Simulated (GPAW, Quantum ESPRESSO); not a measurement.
# O K ELNES/XANES of NaHO (Cmcm) from DFT, part 5 of 6

Aim: the O K edge of NaHO (Cmcm) by two routes, a Lanczos recursion (XSpectra) and a sum over empty bands (GPAW), to see which features are robust.

Quantum ESPRESSO 7.5 and GPAW 26.7.0; core-hole supercells, plane-wave PAW LDA.

So far. Step 12 (The field without a hole (GPAW)): The mesh shows a gap of 2.89 eV, so the hole is first treated in a charged cell, without the excited electron. Step 13 (Spectrum without a core hole, O atom 3 (GPAW)): Main maxima below 24 eV (height): 3.1 eV (0.87), 7.2 eV (2.10), 14.1 eV (1.25) and 19.5 eV (1.17). 

## (15) Spectrum with FCH, O atom 3 (GPAW)

Level of this step: X-ray absorption from dipole matrix elements to empty bands, plane-wave PAW LDA (GPAW).

The holes are 6.6 Å apart. The excited electron is left out and a uniform background balances the charge. After the field has converged, empty bands are computed with the density fixed and the dipole matrix elements are summed.

Contents of xas.py:

```python
import numpy as np
from ase import Atoms
from ase.parallel import parprint, paropen
from gpaw import GPAW, PW, FermiDirac, Mixer, MixerDif, setup_paths
from gpaw.test import gen
setup_paths.insert(0, '.')
gen('O', name='fch1s', xcname='LDA', corehole=(1, 0, 1), write_xml=True)
from gpaw.mpi import world
world.barrier()

atoms = Atoms('Na8O8H8',
    cell=[[1.68429369, -5.45125842, 3.3531446],
     [1.68429369, 5.45125842, 3.3531446],
     [-6.73717477, 0, 0]],
    scaled_positions=[[0.285689, 0.964311, 0.8125],
     [0.785689, 0.464311, 0.0625],
     [0.285689, 0.964311, 0.3125],
     [0.785689, 0.464311, 0.5625],
     [0.214311, 0.535689, 0.9375],
     [0.714311, 0.035689, 0.1875],
     [0.214311, 0.535689, 0.4375],
     [0.714311, 0.035689, 0.6875],
     [0.00547435, 0.74452565, 0.9375],
     [0.50547435, 0.24452565, 0.1875],
     [0.00547435, 0.74452565, 0.4375],
     [0.50547435, 0.24452565, 0.6875],
     [0.49452565, 0.75547435, 0.8125],
     [0.99452565, 0.25547435, 0.0625],
     [0.49452565, 0.75547435, 0.3125],
     [0.99452565, 0.25547435, 0.5625],
     [0.58304366, 0.66695634, 0.8125],
     [0.08304366, 0.16695634, 0.0625],
     [0.58304366, 0.66695634, 0.3125],
     [0.08304366, 0.16695634, 0.5625],
     [0.91695634, 0.83304366, 0.9375],
     [0.41695634, 0.33304366, 0.1875],
     [0.91695634, 0.83304366, 0.4375],
     [0.41695634, 0.33304366, 0.6875]],
    pbc=True)
atoms.calc = calc = GPAW(legacy_gpaw=True, mode=PW(500, force_complex_dtype=True), xc='LDA', setups={8: 'fch1s'},
    kpts={'size': (3, 3, 3), 'gamma': True}, occupations=FermiDirac(0.02),
    charge=0, mixer=Mixer(0.1, 5, 50), maxiter=150,
    convergence={'density': 0.0001, 'eigenstates': 1e-6}, txt='scf.txt')
energy = atoms.get_potential_energy() + calc.get_reference_energy()
ef = calc.get_fermi_level()
out = dict(energy=energy, fermi=ef, forces=atoms.get_forces().tolist())
parprint(f'all-electron energy {energy:.4f} eV, Fermi level {ef:.4f} eV')
ev = np.array([[calc.get_eigenvalues(k, s) for k in range(len(calc.get_ibz_k_points()))] for s in range(calc.get_number_of_spins())])
out['homo'], out['lumo'], out['counts'] = ev[ev < ef].max(), ev[ev > ef].min(), sorted(set((ev < ef).sum((0, 2)).tolist()))
out['filled'] = (ev[:, 0] < ef).sum(1).tolist()

from ase.units import Ha
from gpaw.xas import dipole_matrix_elements
nb = int(calc.get_number_of_electrons() / 2) + 149
top, nb = nb, nb + 8 + nb // 12
nscf = calc.fixed_density(kpts={'size': (4, 4, 4), 'gamma': True}, nbands=nb,
    convergence={'bands': top, 'eigenstates': 5e-3}, maxiter=60, txt='nscf.txt')
cell = atoms.cell.array
ops = [cell.T @ U.T @ np.linalg.inv(cell.T) for U in nscf.wfs.kd.symmetry.op_scc]
filled = [56]  # bands filled in the ground state, by spin
E = np.arange(-6, 34, 0.1)
fwhm = np.interp(E, [4, 25], [0.9, 3.5])
Y, X, zero, highest = 0, 0, 1e9, 1e9
for spin in range(nscf.get_number_of_spins()):
    wfs = nscf.wfs
    mine = wfs.bd.get_slice()  # this rank's bands
    A = dipole_matrix_elements(wfs.setups[8])
    eps = np.zeros((wfs.kd.nibzkpts, nb))
    d = np.zeros((3, A.shape[1], wfs.kd.nibzkpts, nb), complex)
    for kpt in wfs.kpt_u:
        if kpt.s == spin and 8 in kpt.P_ani:
            eps[kpt.k, mine] = kpt.eps_n * Ha
            d[:, :, kpt.k, mine] = (kpt.weight * wfs.nspins / 2) ** 0.5 * np.inner(A, kpt.P_ani[8])
    world.sum(eps)
    world.sum(d)
    T = np.einsum('amkn,bmkn->abkn', d, d.conj()).real
    T = sum(np.einsum('ai,ijkn,bj->abkn', R, T, R) for R in ops) / len(ops)
    empty = np.ones_like(eps, bool) & (np.arange(nb) >= filled[spin])
    zero, highest = min(zero, eps[empty].min()), min(highest, eps[:, top - 1].min())
    lines = [(eps, T, empty)] if spin == 0 else lines + [(eps, T, empty)]
for eps, T, empty in lines:
    f = np.einsum('aakn->akn', T).reshape(3, -1)
    x = eps.ravel() - zero
    w = np.interp(x, E, fwhm) / 2.35482
    g = np.exp(-0.5 * ((E[:, None] - x) / w) ** 2) / (w * (2 * np.pi) ** 0.5)
    Y = Y + (f * empty.ravel()) @ g.T
    X = X + (f * ~empty.ravel()) @ g.T
out.update(E=E.round(2).tolist(), xas=Y.tolist(), xes=X.tolist(), zero=zero, valid=highest - zero, nk=len(eps), nb=nb)
for i in range(0, len(E), 10):
    parprint(f'{E[i]:7.2f}', *(f'{v:10.3e}' for v in Y[:, i]))
import json
with paropen('out.json', 'w') as f:
    json.dump(out, f)
```

The run is started by

```bash
> OMP_NUM_THREADS=1 mpirun -n 4 gpaw python xas.py
```

Numbers of over 12 decimals in the logs are rounded to 6 here.

Output:

```text
Input parameters:
  convergence: {density: 0.0001,
                eigenstates: 1e-06}
  kpts: {gamma: True,
         size: (3, 3, 3)}
  maxiter: 150
  mixer: {backend: pulay,
          beta: 0.1,
          method: separate,
          nmaxold: 5,
          weight: 50}
  mode: {ecut: 500.0,
         force_complex_dtype: True,
         name: pw}
  occupations: {fixmagmom: False,
                name: fermi-dirac,
                width: 0.02}
  setups: {8: fch1s}

Initialize ...

[... PAW data sets ...]

Reference energy: -50959.297842  # eV

Spin-paired calculation

[... convergence settings ...]
Symmetries present (total): 1
  [... symmetry matrices ...]

27 k-points: 3 x 3 x 3 Monkhorst-Pack grid
14 k-points in the irreducible part of the Brillouin zone
       k-points in crystal coordinates                weights
   0:     0.00000000    0.00000000    0.00000000          1/27
   1:     0.00000000    0.00000000    0.33333333          2/27
   2:     0.00000000    0.33333333   -0.33333333          2/27
   3:     0.00000000    0.33333333    0.00000000          2/27
   4:     0.00000000    0.33333333    0.33333333          2/27
   5:     0.33333333   -0.33333333   -0.33333333          2/27
   6:     0.33333333   -0.33333333    0.00000000          2/27
   7:     0.33333333   -0.33333333    0.33333333          2/27
   8:     0.33333333    0.00000000   -0.33333333          2/27
   9:     0.33333333    0.00000000    0.00000000          2/27
          ...
  13:     0.33333333    0.33333333    0.33333333          2/27

Wave functions: Plane wave expansion
  Cutoff energy: 500.000 eV
  Number of coefficients (min, max): 6225, 6270
  Pulay-stress correction: 0.000000 eV/Ang^3 (de/decut=0.000000)
  Using FFTW library
  Wavefunction extrapolation:
    Improved wavefunction reuse through dual PAW basis

Occupation numbers: Fermi-Dirac:
  width: 0.0200  # eV

Eigensolver
   Davidson(niter=2)

Densities:
  Coarse grid: 35*35*35 grid
  Fine grid: 70*70*70 grid
  Total Charge: 1.000000

Density mixing:
  Method: separate
  Backend: pulay
  Linear mixing parameter: 0.1
  old densities: 5
  Width of damping distribution: 1.1
  Damping of long wavelength oscillations: 50

[... Hamiltonian set-up ...]
Number of atoms: 24
Number of atomic orbitals: 96
Number of bands in calculation: 72
Number of valence electrons: 112
Bands to converge: occupied

... initialized

Initializing position-dependent things.

Density initialized from atomic densities
Creating initial wave functions:
  72 bands from LCAO basis set

             H  Na   H  Na
              O       O
            O H     O H
          Na    Na Na    Na
             H O     H O
             O       O
           Na H    Na H

Atomic positions and initial magnetic moments

Positions:
   0 Na    -3.368587    3.699344    4.191431    ( 0.0000,  0.0000,  0.0000)
   1 Na     1.684294   -1.751915    4.191431    ( 0.0000,  0.0000,  0.0000)
   2 Na    -0.000000    3.699344    4.191431    ( 0.0000,  0.0000,  0.0000)
   3 Na    -1.684294   -1.751915    4.191431    ( 0.0000,  0.0000,  0.0000)
   4 Na    -5.052881    1.751915    2.514858    ( 0.0000,  0.0000,  0.0000)
   5 Na    -0.000000   -3.699344    2.514858    ( 0.0000,  0.0000,  0.0000)
   6 Na    -1.684294    1.751915    2.514858    ( 0.0000,  0.0000,  0.0000)
[...]
21 H     -0.000000   -0.457430    2.514858    ( 0.0000,  0.0000,  0.0000)
  22 H     -0.000000   -0.457430    5.868003    ( 0.0000,  0.0000,  0.0000)
  23 H     -3.368587   -0.457430    2.514858    ( 0.0000,  0.0000,  0.0000)

Unit cell:
           periodic     x           y           z      points  spacing
  1. axis:    yes    1.684294   -5.451258    3.353145    35     0.1632
  2. axis:    yes    1.684294    5.451258    3.353145    35     0.1632
  3. axis:    yes   -6.737175    0.000000    0.000000    35     0.1720

  Lengths:   6.617903   6.617903   6.737175
  Angles:  104.744294 104.744294 110.916620

Effective grid spacing dv^(1/3) = 0.1791

iter:   1  -147.509052
iter:   2  -141.667932   -1.00  -0.98
iter:   3  -135.123248   -0.91  -1.07
iter:   4  -134.314983   -1.87  -1.33
iter:   5  -134.164114   -2.15  -1.54
iter:   6  -134.056461   -2.28  -2.05
iter:   7  -134.046705   -3.90  -2.41
iter:   8  -134.050579c  -3.42  -2.57
iter:   9  -134.043684c  -3.57  -2.70
iter:  10  -134.043161c  -4.99  -3.06
iter:  11  -134.043137c  -5.15  -3.38
iter:  12  -134.043157c  -5.16  -3.54
iter:  13  -134.043069c  -5.42  -3.48
iter:  14  -134.043061c  -6.91c -4.12c

Converged after 14 iterations.

Dipole moment: (-0.165680, 0.841880, 0.555984) |e|*Ang

Energy contributions relative to reference atoms: (reference = -50959.297842)

Kinetic:       +107.002816
Potential:     -119.502247
External:        +0.000000
XC:            -121.480423
Entropy (-ST):   -0.000000
Local:           -0.063207
SIC:             +0.000000
--------------------------
Free energy:   -134.043061
Extrapolated:  -134.043061

Showing only first 2 kpts
 Kpt  Band  Eigenvalues  Occupancy
  0    54     -0.19540    2.00000
  0    55     -0.15083    2.00000
  0    56      2.09851    0.00000
  0    57      4.98927    0.00000

  1    54     -0.48560    2.00000
  1    55     -0.23801    2.00000
  1    56      2.78162    0.00000
[...]
Fermi level: 0.39526

Gap: 2.206 eV
Transition (v -> c):
  (s=0, k=12, n=55, [0.33, 0.33, 0.00]) -> (s=0, k=0, n=56, [0.00, 0.00, 0.00])
Direct/indirect transitions are different
Direct gap: 2.249 eV
Transition at: (s=0, k=0, n=55, [0.00, 0.00, 0.00])

Forces in eV/Ang:
  0 Na    0.55131   -0.12951    0.62475
  1 Na   -0.55131   -0.12950   -0.62476
  2 Na   -0.55127   -0.21249    0.63651
  3 Na    0.55127   -0.21249   -0.63650
  4 Na   -0.00000   -0.84739    0.00000
  5 Na   -0.20852    0.23349    0.06621
  6 Na   -0.00000   -0.11862   -0.00000
[...]
21 H    -0.00097    0.82025    0.09972
 22 H     0.00001    0.90359   -0.00001
 23 H     0.00096    0.82026   -0.09971
Scalar-relativistic atomic LDA calculation for O (Oxygen, Z=8)
Core hole in 1s state (1s occupation: 1.0)
300 radial gridpoints.
|------------------------------------------------|
|------------------------------------------------|
[... the atom generator's iteration count ...]

Energy contributions:
-------------------------
Kinetic:      +54.046737
XC:            -5.876031
Potential:   -102.458324
-------------------------
Total:        -54.287618

state      eigenvalue         ekin         rmax
-----------------------------------------------
1s^1.0 :   -21.731873    30.611423        0.127
2s^2.0 :    -1.594915     4.066245        0.801
2p^4.0 :    -1.067100     3.825706        0.682
-----------------------------------------------
(units: Bohr and Hartree)

Generating PAW setup
Kinetic energy of the core from tauc = 30.636371
Cutoffs:
rc(s)=1.300
rc(p)=1.130
rc(d)=1.170
rc(vbar)=1.300
rc(comp)=1.260
rc(nct)=1.300

Kinetic energy of the core states: 30.611423
Charge: 1.0
Core electrons: 1.0
Valence electrons: 6.0
Pseudo-core charge: 0.000198
Shape function alpha=6.299
Pseudo-electron charge 5.280306
state    eigenvalue         norm
--------------------------------
2s(2) :    -1.594915     1.065643
*s    :    -0.594915
2p(4) :    -1.067100     0.787205
*p    :    -0.067100
*d    :     0.000000
--------------------------------

Diagonalizing with gridspacing h=0.050

state   all-electron     PAW
-------------------------------
2s:      -1.594915    -1.596334
2p:      -1.067100    -1.073375
*d:                   -0.060686
*f:                   -0.013559
-------------------------------
all-electron energy -51093.3409 eV, Fermi level 0.3953 eV
[...]
31.00  3.589e-05  3.166e-05  4.197e-05
  32.00  3.938e-05  3.461e-05  4.234e-05
  33.00  4.259e-05  4.000e-05  3.918e-05
```

The O K spectrum, O atom 3, full core hole (charged cell) (energy from the lowest empty level; intensity scaled to a mean of 1 over the first 20 eV; polarised curves are means over the symmetry-equivalent atoms):

| E (eV) | isotropic | ε ∥ x | ε ∥ y | ε ∥ z |
| --- | --- | --- | --- | --- |
| -2.0 | 0.00 | 0.00 | 0.00 | 0.00 |
| -1.5 | 0.00 | 0.00 | 0.00 | 0.00 |
| -1.0 | 0.00 | 0.00 | 0.00 | 0.00 |
| -0.5 | 0.01 | 0.00 | 0.04 | 0.00 |
| 0.0 | 0.16 | 0.01 | 0.47 | 0.01 |
| 0.5 | 0.80 | 0.03 | 2.34 | 0.02 |
| 1.0 | 1.56 | 0.04 | 4.61 | 0.03 |
| 1.5 | 0.87 | 0.05 | 2.50 | 0.05 |
| 2.0 | 0.50 | 0.29 | 0.87 | 0.34 |
| 2.5 | 1.02 | 0.68 | 1.64 | 0.74 |
| 3.0 | 1.02 | 0.72 | 1.49 | 0.84 |
| 3.5 | 1.07 | 0.82 | 1.30 | 1.08 |
| 4.0 | 1.34 | 1.09 | 2.02 | 0.93 |
| 4.5 | 1.61 | 0.97 | 3.00 | 0.87 |
| 5.0 | 1.54 | 0.88 | 2.88 | 0.87 |
| 5.5 | 1.41 | 0.98 | 2.02 | 1.23 |
| 6.0 | 1.59 | 1.33 | 1.64 | 1.80 |
| 6.5 | 1.73 | 1.73 | 1.53 | 1.94 |
| 7.0 | 1.46 | 1.75 | 1.18 | 1.46 |
| 7.5 | 1.11 | 1.44 | 0.86 | 1.04 |
| 8.0 | 0.84 | 1.01 | 0.63 | 0.86 |
| 8.5 | 0.58 | 0.63 | 0.47 | 0.64 |
| 9.0 | 0.42 | 0.44 | 0.41 | 0.42 |
| 9.5 | 0.40 | 0.47 | 0.42 | 0.32 |
| 10.0 | 0.50 | 0.70 | 0.49 | 0.31 |
| 10.5 | 0.66 | 1.00 | 0.60 | 0.37 |
| 11.0 | 0.77 | 1.13 | 0.69 | 0.50 |
| 11.5 | 0.80 | 0.98 | 0.77 | 0.66 |
| 12.0 | 0.85 | 0.78 | 0.94 | 0.83 |
| 12.5 | 0.99 | 0.73 | 1.23 | 1.00 |
| 13.0 | 1.17 | 0.79 | 1.58 | 1.15 |
| 13.5 | 1.29 | 0.83 | 1.82 | 1.22 |
| 14.0 | 1.27 | 0.77 | 1.85 | 1.19 |
| 14.5 | 1.14 | 0.64 | 1.70 | 1.07 |
| 15.0 | 0.98 | 0.53 | 1.46 | 0.95 |
| 15.5 | 0.86 | 0.50 | 1.22 | 0.86 |
| 16.0 | 0.80 | 0.55 | 1.03 | 0.82 |
| 16.5 | 0.79 | 0.65 | 0.93 | 0.80 |
| 17.0 | 0.83 | 0.78 | 0.91 | 0.79 |
| 17.5 | 0.88 | 0.91 | 0.94 | 0.79 |
| 18.0 | 0.94 | 1.02 | 0.98 | 0.80 |
| 18.5 | 0.97 | 1.09 | 1.02 | 0.81 |
| 19.0 | 0.99 | 1.13 | 1.02 | 0.82 |
| 19.5 | 0.98 | 1.13 | 1.00 | 0.80 |
| 20.0 | 0.95 | 1.10 | 0.98 | 0.78 |
| 20.5 | 0.92 | 1.04 | 0.96 | 0.77 |
| 21.0 | 0.89 | 0.95 | 0.95 | 0.76 |
| 21.5 | 0.85 | 0.84 | 0.93 | 0.77 |
| 22.0 | 0.81 | 0.74 | 0.90 | 0.78 |
| 22.5 | 0.76 | 0.65 | 0.85 | 0.77 |
| 23.0 | 0.71 | 0.59 | 0.78 | 0.75 |
| 23.5 | 0.65 | 0.55 | 0.69 | 0.72 |
| 24.0 | 0.60 | 0.53 | 0.60 | 0.67 |
| 24.5 | 0.56 | 0.53 | 0.52 | 0.62 |
| 25.0 | 0.53 | 0.54 | 0.47 | 0.57 |
| 25.5 | 0.50 | 0.54 | 0.43 | 0.54 |
| 26.0 | 0.48 | 0.53 | 0.41 | 0.51 |
| 26.5 | 0.47 | 0.51 | 0.40 | 0.49 |
| 27.0 | 0.45 | 0.47 | 0.41 | 0.47 |
| 27.5 | 0.44 | 0.44 | 0.42 | 0.46 |
| 28.0 | 0.44 | 0.41 | 0.43 | 0.46 |
| 28.5 | 0.44 | 0.40 | 0.44 | 0.47 |
| 29.0 | 0.45 | 0.41 | 0.45 | 0.48 |
| 29.5 | 0.46 | 0.43 | 0.44 | 0.50 |
| 30.0 | 0.47 | 0.45 | 0.44 | 0.53 |
| 30.5 | 0.49 | 0.48 | 0.44 | 0.56 |
| 31.0 | 0.51 | 0.50 | 0.44 | 0.59 |
| 31.5 | 0.53 | 0.53 | 0.46 | 0.60 |
| 32.0 | 0.54 | 0.55 | 0.48 | 0.59 |

Main maxima below 24 eV (height): 1.0 eV (1.56), 2.7 eV (1.09), 4.7 eV (1.63), 6.4 eV (1.74), 13.7 eV (1.30) and 19.0 eV (0.99). 

The hole costs E(hole) − E(ground) = 532.68 eV, and the lowest empty level of the hole cell on the spectrum's mesh lies at 2.10 eV, which puts the zero at 534.78 eV. With the free-atom term of -8.83 eV for this edge, the photon energy is 525.95 eV.

(Continued in part 6 of 6.)

[Banner, clock and machine lines of the logs are left out without a mark of their own.]

[Logs are printed without paths, hosts, clocks, repeated set-up lines and the standing remarks that a program may print on its own settings, such as how far it seeks lower states.]

[Hosts, paths, dates, database ids (printed as entryN), source tags and the programs' standing remarks are cut or masked in the printed files.]

[Lists of maxima count a maximum above −3 eV only where it reaches 4 % of the highest in the window and stands out from its surroundings by 2 % of it (1.5 % where it reaches 55 %); shoulders and weaker maxima are passed over, and of the rest the first, up to two pre-edge ones and the few strongest are named.]
